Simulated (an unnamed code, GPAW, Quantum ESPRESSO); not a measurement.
**Monolayer T-TaSe2: surface electronic structure**

Aim: the bands that angle-resolved photoemission would see on monolayer T-TaSe2, and the vacuum level. The plain 1×1 cell leaves out the charge-density wave that the real sheet forms. Spin–orbit coupling is left out of the bands unless a step names it.

Calculated with the unnamed code, Quantum ESPRESSO 7.5 and GPAW 26.7.0; DFT, PBEsol, plane-wave PAW, default files, scalar-relativistic, in the first sound run; inputs show where later runs differ.

### 1. Set-up

Symmetry: R3m, No. 160, trigonal system. Conventional cell: a = 3.493 Å, b = 3.493 Å, c = 39.685 Å, α = 90.00°, β = 90.00°, γ = 120.00°. Ta has 6 Se at 2.61 Å nearest. Ta has 6 Se at 2.60 Å nearest. Se has 3 Ta at 2.61 Å nearest. Nearest to Se lie 3 Ta at 2.60 Å. Nearest to Se lie 3 Ta at 2.61 Å. Se has 3 Ta at 2.60 Å nearest. Farther neighbours and most contacts between anions are not listed.

Coordinates:

```cif
data_structure
_symmetry_space_group_name_H-M 'R3m:H'
_symmetry_Int_Tables_number 160
_cell_length_a 3.4930
_cell_length_b 3.4930
_cell_length_c 39.6849
_cell_angle_alpha 90.000
_cell_angle_beta 90.000
_cell_angle_gamma 120.000
_cell_volume 419.32
loop_
_atom_site_label
_atom_site_type_symbol
_atom_site_symmetry_multiplicity
_atom_site_Wyckoff_symbol
_atom_site_fract_x
_atom_site_fract_y
_atom_site_fract_z
_atom_site_occupancy
Ta1 Ta 3 a 0.66667 0.33333 0.25013 1
Ta2 Ta 3 a 0.00000 0.00000 0.08327 1
Se1 Se 3 a 0.33333 0.66667 0.29184 1
Se2 Se 3 a 0.66667 0.33333 0.12446 1
Se3 Se 3 a 0.33333 0.66667 0.20829 1
Se4 Se 3 a 0.33333 0.66667 0.04207 1
```

### 2. The crystal that the slab is cut from

The crystal itself, as given and without relaxation, is the reference for what the surface changes.

input.yaml

```yaml
crystal:
  lattice:
    - [1.7464854479, 1.0083338435, 13.2282987619]
    - [-1.7464854479, 1.0083338435, 13.2282987619]
    - [0.0, -2.016667687, 13.2282987619]
  atoms:
    - { symbol: Ta, position: [0.08319877, 0.08319877, 0.08319877] }
    - { symbol: Ta, position: [0.91673094, 0.91673094, 0.91673094] }
    - { symbol: Se, position: [0.3748264, 0.3748264, 0.3748264] }
    - { symbol: Se, position: [0.20887418, 0.20887418, 0.20887418] }
    - { symbol: Se, position: [0.4583728, 0.4583728, 0.4583728] }
    - { symbol: Se, position: [0.62459692, 0.62459692, 0.62459692] }
kpoints:
  mp_grid: { grid: [8, 8, 8] }
scf:
  occupations: { method: fermi_dirac, width: 0.05 }
  n_extra_bands: 4
hamiltonian:
  xc: pbesol
  pseudopotentials: { kind: paw }
output:
  forces: true
  stress: true
```

Started as:

```console
dft run input.yaml --threads 4 --pin off --max-ram 12288MiB --backend cpu --events-out ev --progress --plain --runs-dir out
```

Numbers of over 12 decimals in the logs are rounded to 6 here.

The program printed:

```text
basis.fft_grid_basis auto: the FFT boxes are laid along the combinations [[1, 0, -1], [0, 1, -1], [0, 0, 1]] of the cell's own vectors, 3.493, 3.493 and 13.381 Å long. The dense box has 24×24×90 points. Along the cell's own vectors, as sized, it would have 90×90×90, 14.06 times as many. Of the 6 symmetry operations that the crystal satisfies within crystal.symmetry.tolerance (time reversal apart; of a slab, those tha [...]
scf.n_extra_bands = 4 over 45 filled bands (N_el = 90.0): the run solves 49 bands
Engine: dft, aarch64-unknown-linux-gnu
Pseudopotentials: kind: paw
Pseudopotential: Ta, paw, valence charge 13, recommended cutoff 420 eV (normal), Ta.paw
Pseudopotential: Se, paw, valence charge 16, recommended cutoff 420 eV (normal), Se.paw
Functional definition: PBEsol
  exchange = pbesol_x
  correlation = pbesol_c
Crystal: 6 atoms, lattice volume = 139.773 Å³
Basis set: ecut = 420 eV, 2721 PW (Γ), FFT grids on a1−a3, a2−a3, a3, exchange–correlation on 48×48×180 points (8 copies of the dense FFT grid, shifted against one another)
Bands: 49, of which v1, the nominal top of the filled ones, is band 45 counted from 1 (44 counted from 0)
Symmetry: 6 space group operations
Space group: R3m (ITA 160), of the structure as read, at distance tolerance 5.2e-5 Å
k-points: 65 of 512 (time reversal used)
Non-local potential: Ta, projectors of the file, l = 0: 3, l = 1: 2, l = 2: 2, l = 3: 1
Non-local potential: Se, projectors of the file, l = 0: 2, l = 1: 2, l = 2: 3, l = 3: 1
PAW form: soft (Blöchl's): semilocal exchange-correlation on the pseudo side does not see the compensation charge
PAW frozen core: Ta, regenerated for the run's functional, and the local potential with it (the file was generated under x = pbe(κ = 0.804, μ = 0.219515), c = pbe(β = 0.066725))
PAW frozen core: Se, regenerated for the run's functional, and the local potential with it (the file was generated under x = pbe(κ = 0.804, μ = 0.219515), c = pbe(β = 0.066725))
PAW one-centre angular grid: Ta, 590 points (default); XC on 64 Gauss nodes
PAW one-centre angular grid: Se, 590 points (default); XC on 64 Gauss nodes
Initial density: superposition of atomic densities (neutral atoms: chi_scale 0, normalization atom), corrected by the library's trained network
Initial wavefunctions: pseudopotential atomic-orbital guess
Functional: x = pbesol(κ = 0.804, μ = 0.123457), c = pbesol(β = 0.046)
SCF iter   1: F=—  HF=-41314.716557 eV  |F-HF|=—  |Δ(HF+E_count)|=         —  Δρ=3.90e-3  dr2=7.92e-2  ethr=1.77e-3  ⟨swp⟩=5.8  Hψ=11648  notcnv=0
preconditioner: auto → LDOS  [metal: Δε(μ)=0.017 eV  Ē_g=6.993 eV  σ=0.050 eV  W_gap=0.09  n_scr=46 (ndim 8)  ℏωp=18.3 eV  f_vac=0.090  D(μ)=5.82/eV (n_scr^D=58)  β→1.0]
SCF iter   2: F=—  HF=-41314.718123 eV  |F-HF|=—  |Δ(HF+E_count)|=   1.57e-3  Δρ=8.96e-4  dr2=2.82e-3  ethr=8.80e-5  ⟨swp⟩=2.8  Hψ=6405  notcnv=0
SCF iter   3: F=—  HF=-41314.717905 eV  |F-HF|=—  |Δ(HF+E_count)|=   2.18e-4  Δρ=5.54e-4  dr2=8.98e-4  ethr=3.13e-6  ⟨swp⟩=2.0  Hψ=5994  notcnv=0
SCF iter   4: F=—  HF=-41314.717192 eV  |F-HF|=—  |Δ(HF+E_count)|=   7.13e-4  Δρ=1.32e-4  dr2=5.17e-5  ethr=9.98e-7  ⟨swp⟩=2.0  Hψ=5988  notcnv=0
SCF iter   5: F=—  HF=-41314.717181 eV  |F-HF|=—  |Δ(HF+E_count)|=   1.04e-5  Δρ=5.59e-5  dr2=9.01e-6  ethr=5.75e-8  ⟨swp⟩=1.5  Hψ=3312  notcnv=0
SCF iter   6: F=—  HF=-41314.717180 eV  |F-HF|=—  |Δ(HF+E_count)|=   1.38e-6  Δρ=1.20e-5  dr2=6.04e-7  ethr=1.00e-8  ⟨swp⟩=2.0  Hψ=4306  notcnv=0
SCF iter   7: F=-41314.717180 eV  HF=-41314.717180 eV  |F-HF|=2.26e-9  |Δ(HF+E_count)|=   8.11e-8  Δρ=4.04e-6  dr2=2.40e-8  ethr=1.11e-10  ⟨swp⟩=5.0  Hψ=12453  notcnv=0
SCF 1 converged in 7 iterations: F = -41314.717180 eV  dr2 = 2.40e-8
  greatest PAW one-centre occupation: 1.000 electrons in one spin orbital (limit 2), on the Se atom at site 5 (counted from 0), in its partial waves of l = 2
SCF converged after 7 iterations
Free energy (F): -41314.717180 eV
Harris-Foulkes:  -41314.717180 eV  (|F-HF|=2.26e-9)
Internal energy: -41314.669692 eV  (E = F + TS)
E sigma→0 (E₀):  -41314.693436 eV
Entropy (-TS):   -0.047488 eV (-7.915 meV/atom)
Fermi energy:    10.402949 eV
--- Per-component energies (eV) ---
  E_band       = -1841.475215
  E_kinetic    = 1204.559661
  E_local      = -11922.875457  (includes V_loc(G=0)·N_el)
  E_nonlocal   = -2337.045563
  E_hartree    = 5686.309058
  E_xc         = -847.118693
  E_vxc        = -799.738286  (∫ρ·V_xc dr)
  E_paw        = -24016.074478  (= ΣΔE_a)
  E_vpaw       = 641.012280  (= ΣTr[D̂ρ^β])
  E_aug_tail   = -0.002067  (compensation charges beyond the density's cutoff)
  E_ewald      = -9086.883247
  E_core_change = 4.461095  (= ΣΔE_core)
  E_smearing   = -0.047488  (= −TS)
  E_closure    = 0.000000  (closes the sum)
  Σ components = -41314.717180   (vs F -41314.717180, Δ=0.00e0)
--- Forces (eV/Å), atoms counted from 1 ---
  atom   1  Ta    -0.00000000    -0.00000000    -0.00287159
  atom   2  Ta     0.00000000    -0.00000000     0.02169471
  atom   3  Se     0.00000000    -0.00000000     0.16836081
  atom   4  Se    -0.00000000     0.00000000    -0.03623743
  atom   5  Se    -0.00000000    -0.00000000    -0.17508276
  atom   6  Se     0.00000000     0.00000000     0.02405974
  max |Σ_I F_I| component: 7.65e-5 eV/Å
--- Stress (GPa, compression-positive) ---
       -3.689224      -0.000000       0.000000
        0.000000      -3.689224       0.000000
        0.000000       0.000000      -1.748426
  P = ⅓ Tr σ = -3.0423 GPa (-30.423 kbar)
```

Wall time 9.5 s (4 threads of Arm Neoverse V1, shared host); peak memory 0.64 GiB; 37 s of CPU time.

In the SCF lines HF is the Harris–Foulkes energy and dr2 the Hartree energy of the density residual, in eV; the loop may stop once dr2 is under the threshold and the program's other checks hold. Hψ counts applications of the Hamiltonian.

This step gave:

```
free energy             : -41314.7172 eV
energy at zero smearing : -41314.6934 eV
smearing term TS        : 0.04749 eV
Fermi energy            : 10.40 eV
symmetry operations     : 6
pressure                : -3.042 GPa
```

At this lattice the functional leaves a pressure of -3.0 GPa, which narrows the bands against the functional's own equilibrium.

The run ends at a pressure of -3.04 GPa, with forces up to 0.18 eV/Å.

### 3. Relaxation

System of this step: TaSe2. The cell holds 3 atoms: 2 Se and 1 Ta. Cell: a = 3.493 Å, b = 3.493 Å, c = 18.270 Å, α = 90.0°, β = 90.0°, γ = 120.0°. It derives from TaSe2. How the cell was made: sheets cut from a layered crystal; 1 sheet. Regions: L1, 1 atom (1 Se); L2, 1 atom (1 Ta); L3, 1 atom (1 Se). Vacuum lies along c.

Levels and vacuum steps follow bond lengths, so the atoms are relaxed first. A dispersion term is on.

input.yaml

```yaml
crystal:
  lattice:
    - [3.492970896, 0.0, 0.0]
    - [-1.746485448, 3.02500153, 0.0]
    - [0.0, 0.0, 18.2696150586]
  atoms:
    - { symbol: Se, position: [0.666666667, 0.333333333, 0.589482319] }
    - { symbol: Ta, position: [0.0, 0.0, 0.500010014], spin: -0.6 }
    - { symbol: Se, position: [0.333333333, 0.666666667, 0.410517681] }
magnetization:
  spin_polarized: true
kpoints:
  mp_grid: { grid: [12, 12, 1] }
scf:
  occupations: { method: fermi_dirac, width: 0.05 }
  n_extra_bands: 8
hamiltonian:
  xc: pbesol
  pseudopotentials: { kind: paw }
  dispersion: d3bj
output:
  forces: true
  write_potential: true
  volumetric_format: []
relax:
  f_tol: 0.03
  max_steps: 45
```

The program printed:

```text
Warning: the atoms were moved onto the symmetric positions of the space group found under crystal.symmetry.tolerance 1.0e-5 (fractional; no operation is sought that the atoms, as they stand in a round, miss by more than twice it, and no atom is moved by as much as it), and the run uses the moved positions. Before a round's move an operation carried an atom to 2.44e-4 Å from where it should land, the largest such dist [...]
[...]
Crystal: 3 atoms, lattice volume = 193.041 Å³
Basis set: ecut = 420 eV, 3763 PW (Γ), exchange–correlation on 48×48×250 points (8 copies of the dense FFT grid, shifted against one another)
Bands: 31, of which v1, the nominal top of the filled ones, is band 23 counted from 1 (22 counted from 0)
Symmetry: 12 space group operations
[...]
k-points: 19 of 144
[...]
Starting moments: Σ|m| = 0.6 μB on 1 of 3 sites
[...]
iter 1 solved again at ethr=2.42e-3 eV; its pass at ethr=3.10e-3 eV (dr2=1.09e0 eV) is discarded
SCF iter   1: F=—  HF=-20658.437502 eV  |F-HF|=—  |Δ(HF+E_count)|=         —  Δρ=1.18e-2 (↑1.02e-2 ↓1.18e-2)  dr2=1.10e0  dr2_m=1.49e-2  M=-0.247 μB ∫|m|=0.361 μB  β_m=0.30  ethr=2.42e-3  ⟨swp⟩=1.2  Hψ=7246  notcnv=0
[...]
spin=Collinear: LDOS preconditioning applied to the charge; magnetization (m = ρ↑ − ρ↓) channel mixes plain (no charge-response kernel on spin).
SCF iter   2: F=—  HF=-20658.167153 eV  |F-HF|=—  |Δ(HF+E_count)|=   2.70e-1  Δρ=8.17e-3 (↑6.79e-3 ↓8.17e-3)  dr2=4.23e-1  dr2_m=8.90e-3  M=-0.221 μB ∫|m|=0.333 μB  β_m=0.51  ethr=2.42e-3  ⟨swp⟩=2.9  Hψ=1710  notcnv=0  defer=2
[...]
SCF iter   9: F=-20658.054595 eV  HF=-20658.054595 eV  |F-HF|=5.58e-9  |Δ(HF+E_count)|=   1.57e-7  Δρ=1.80e-6 (↑1.80e-6 ↓1.67e-6)  dr2=7.50e-9  dr2_m=4.21e-9  M=-0.000 μB ∫|m|=0.000 μB  ethr=2.84e-10  ⟨swp⟩=7.9  Hψ=7654  notcnv=0
WARN: the starting moments were not kept: the SCF closed with an absolute magnetisation of 8.2e-5 μB, where they sum to 0.6 μB in size (1 site). That is at most 0.1 of that sum. Measured as dr2_m measures the in/out step, that magnetisation stands 6.7e-10 eV from none, at or under the dr2_threshold of 2.3e-5 eV: it is no larger than a step whose dr2_m would equal this threshold. The system may hold no moment; this SC [...]
SCF 1 converged in 9 iterations: F = -20658.054595 eV  dr2 = 7.50e-9
[...]
relax step   1: F+E_penalty+E_count = -20658.05459510 eV  Δ(F+E_penalty+E_count) = +0.000e0 eV  max|allowed force component| = 1.578e-1 eV/Å  Δτ_max = 0.0000 Å  (9 SCF iters, dr2 threshold 2.25e-5 eV, accepted)
[...]
Starting moments: Σ|m| = 0.6 μB on 1 of 3 sites; this step starts from the density that it was given
[...]
SCF iter   6: F=-20658.051322 eV  HF=-20658.051322 eV  |F-HF|=9.98e-9  |Δ(HF+E_count)|=   3.85e-7  Δρ=9.17e-7 (↑9.09e-7 ↓9.17e-7)  dr2=3.69e-9  dr2_m=1.38e-12  M=-0.000 μB ∫|m|=0.000 μB  ethr=8.09e-10  ⟨swp⟩=7.9  Hψ=7521  notcnv=0
the starting moments were not kept: the SCF closed with an absolute magnetisation of 2.9e-6 μB, where they sum to 0.6 μB in size (1 site). That is at most 0.1 of that sum. Measured as dr2_m measures the in/out step, that magnetisation stands 1.1e-12 eV from none, at or under the dr2_threshold of 1.6e-6 eV: it is no larger than a step whose dr2_m would equal this threshold.
SCF 2 converged in 6 iterations: F = -20658.051322 eV  dr2 = 3.69e-9
relax step   2: F+E_penalty+E_count = -20658.05132249 eV  Δ(F+E_penalty+E_count) = +3.273e-3 eV  max|allowed force component| = 2.694e-1 eV/Å  Δτ_max = 0.0304 Å  (6 SCF iters, dr2 threshold 1.56e-6 eV, rejected (line search))
SCF iter   1: F=—  HF=-20658.055846 eV  |F-HF|=—  |Δ(HF+E_count)|=         —  Δρ=2.50e-4 (↑2.50e-4 ↓2.50e-4)  dr2=3.36e-4  dr2_m=1.88e-12  M=-0.000 μB ∫|m|=0.000 μB  β_m=0.65  ethr=7.16e-6  ⟨swp⟩=3.3  Hψ=2957  notcnv=0  defer=78
[...]
SCF iter   6: F=-20658.056401 eV  HF=-20658.056401 eV  |F-HF|=6.50e-9  |Δ(HF+E_count)|=   2.25e-7  Δρ=4.88e-7 (↑4.88e-7 ↓4.88e-7)  dr2=1.12e-9  dr2_m=1.52e-15  M=-0.000 μB ∫|m|=0.000 μB  ethr=9.93e-11  ⟨swp⟩=6.9  Hψ=6933  notcnv=0
[...]
SCF 3 converged in 6 iterations: F = -20658.056401 eV  dr2 = 1.12e-9
relax step   3: F+E_penalty+E_count = -20658.05640097 eV  Δ(F+E_penalty+E_count) = -1.806e-3 eV  max|allowed force component| = 3.001e-3 eV/Å  Δτ_max = 0.0116 Å  (6 SCF iters, accepted)
NSCF: frozen V_eff on 19 k-points
the band table was solved once a step of the walk had ended and its energy, with any forces and stress, was formed, with the checks that follow a solve (7642 applications of the Hamiltonian). They found nothing against the state; the energy, forces and stress were not computed again (output.eigenvalues in the input reference)
WARN: The input density's exchange-correlation potential varies sharply where the density is thin. Do not read a vacuum level from v_tot or v_xc, or from such a field of the output density. On a cell that repeats whose density bears no net charge and no dipole along the vacuum's axis use v_es (v_loc + v_h of the components); under efield.dipole_correction with no amplitude use v_es + v_field, which holds any external [...]
SCF converged after 6 iterations
Magnetization: -0.0000 μB (22.5000 up, 22.5000 down)
Absolute magnetization: 0.0000 μB (∫|ρ↑−ρ↓|, with the PAW one-centre terms)
[...]
Per-site moments (μB) at R_I (Å): [(8.157925725276089e-9, 1.067864), (-6.716026213797981e-8, 1.067864), (8.157925810073055e-9, 1.067864)]
Free energy (F): -20658.056401 eV
[...]
Internal energy: -20658.044196 eV  (E = F + TS)
E sigma→0 (E₀):  -20658.050299 eV
Entropy (-TS):   -0.012205 eV (-4.068 meV/atom)
Fermi energy:    0.896488 eV
[...]
--- Forces (eV/Å), atoms counted from 1 ---
  atom   1  Se     0.00000000     0.00000000     0.00300144
  atom   2  Ta     0.00000000     0.00000000     0.00000000
  atom   3  Se     0.00000000    -0.00000000    -0.00300144
  max |Σ_I F_I| component: 2.31e-18 eV/Å
--- Band table (eV; the first three rows and the last of 38) ---
  k-point 0 ↑: bands = [... 19 lower, -1.5126, 0.7330, 0.7330, 1.0036, 1.0036, 1.1040, 4.7478, 4.9330, ... 4 higher]
  k-point 1 ↑: bands = [... 19 lower, -1.2123, -0.2729, 0.1696, 0.9888, 1.5685, 1.6000, 4.4117, 4.8753, ... 4 higher]
  k-point 2 ↑: bands = [... 19 lower, -1.6643, -0.9138, -0.3841, 0.7518, 2.0151, 2.1185, 3.8976, 4.8178, ... 4 higher]
  k-point 18 ↓: bands = [... 19 lower, -2.4589, -2.4589, -2.4420, 2.1166, 2.3867, 2.3867, 4.8890, 4.8890, ... 4 higher]
--- Relaxed structure (3 steps of the walk, 2 accepted, 0 SCFs on fresh bases) ---
  F+E_penalty+E_count = -20658.05640097 eV   max|allowed force component| = 3.001e-3 eV/Å
  atoms:
    - { symbol: Se, position: [0.666667, 0.333333, 0.588850] }
    - { symbol: Ta, position: [0, 0, 0.500003] }
    - { symbol: Se, position: [0.333333, 0.666667, 0.411157] }
```

It took 9.5 s on 4 threads; peak memory 0.63 GiB; 36 s of CPU time.

Step by step:

```csv
step,energy less that of the first step (eV),largest force component (eV/Å)
1,0.0000,0.1578
2,0.0033,0.2694
3,-0.0018,0.0030
```

Relaxation step 2 was tried and not accepted.

The run keeps the 12 symmetry operations that it works with, so distortions that break them were not tested.

The atoms that moved most (Å):

```csv
atom,dx,dy,dz,length
Se3,0.000,0.000,0.012,0.012
Se1,0.000,0.000,-0.012,0.012
```

Final coordinates:

```cif
data_structure
_symmetry_space_group_name_H-M 'P 1'
_symmetry_Int_Tables_number 1
_cell_length_a 3.4930
_cell_length_b 3.4930
_cell_length_c 18.2696
_cell_angle_alpha 90.000
_cell_angle_beta 90.000
_cell_angle_gamma 120.000
_cell_volume 193.04
loop_
_atom_site_label
_atom_site_type_symbol
_atom_site_fract_x
_atom_site_fract_y
_atom_site_fract_z
_atom_site_occupancy
Se1 Se 0.66667 0.33333 0.58885 1
Ta2 Ta 0.00000 0.00000 0.50000 1
Se3 Se 0.33333 0.66667 0.41116 1
```

This step gave:

| Quantity | Value |
| --- | --- |
| free energy | -20658.0564 eV |
| energy at zero smearing | -20658.0503 eV |
| smearing term TS | 0.01220 eV |
| Fermi energy | 0.8965 eV |
| symmetry operations | 12 |
| work function, upper face | 4.702 eV |
| work function, lower face | 4.702 eV |

The relaxation ends 0.6 meV an atom lower, with a largest force component of 0.0030 eV/Å. The starting moments have collapsed: the run ends non-magnetic.

[end of part 1 of 8]

[Logs are printed without paths, hosts, clocks, repeated set-up lines and the standing remarks that a program may print on its own settings, such as how far it seeks lower states.]

[Hosts, paths, dates, database ids (printed as entryN), source tags and the programs' standing remarks are cut or masked in the printed files.]

[Maps of the electrostatic potential energy from the unnamed code leave out the sawtooth potential of an applied field or a dipole correction, so their vacuum need not be flat; work functions include it.]
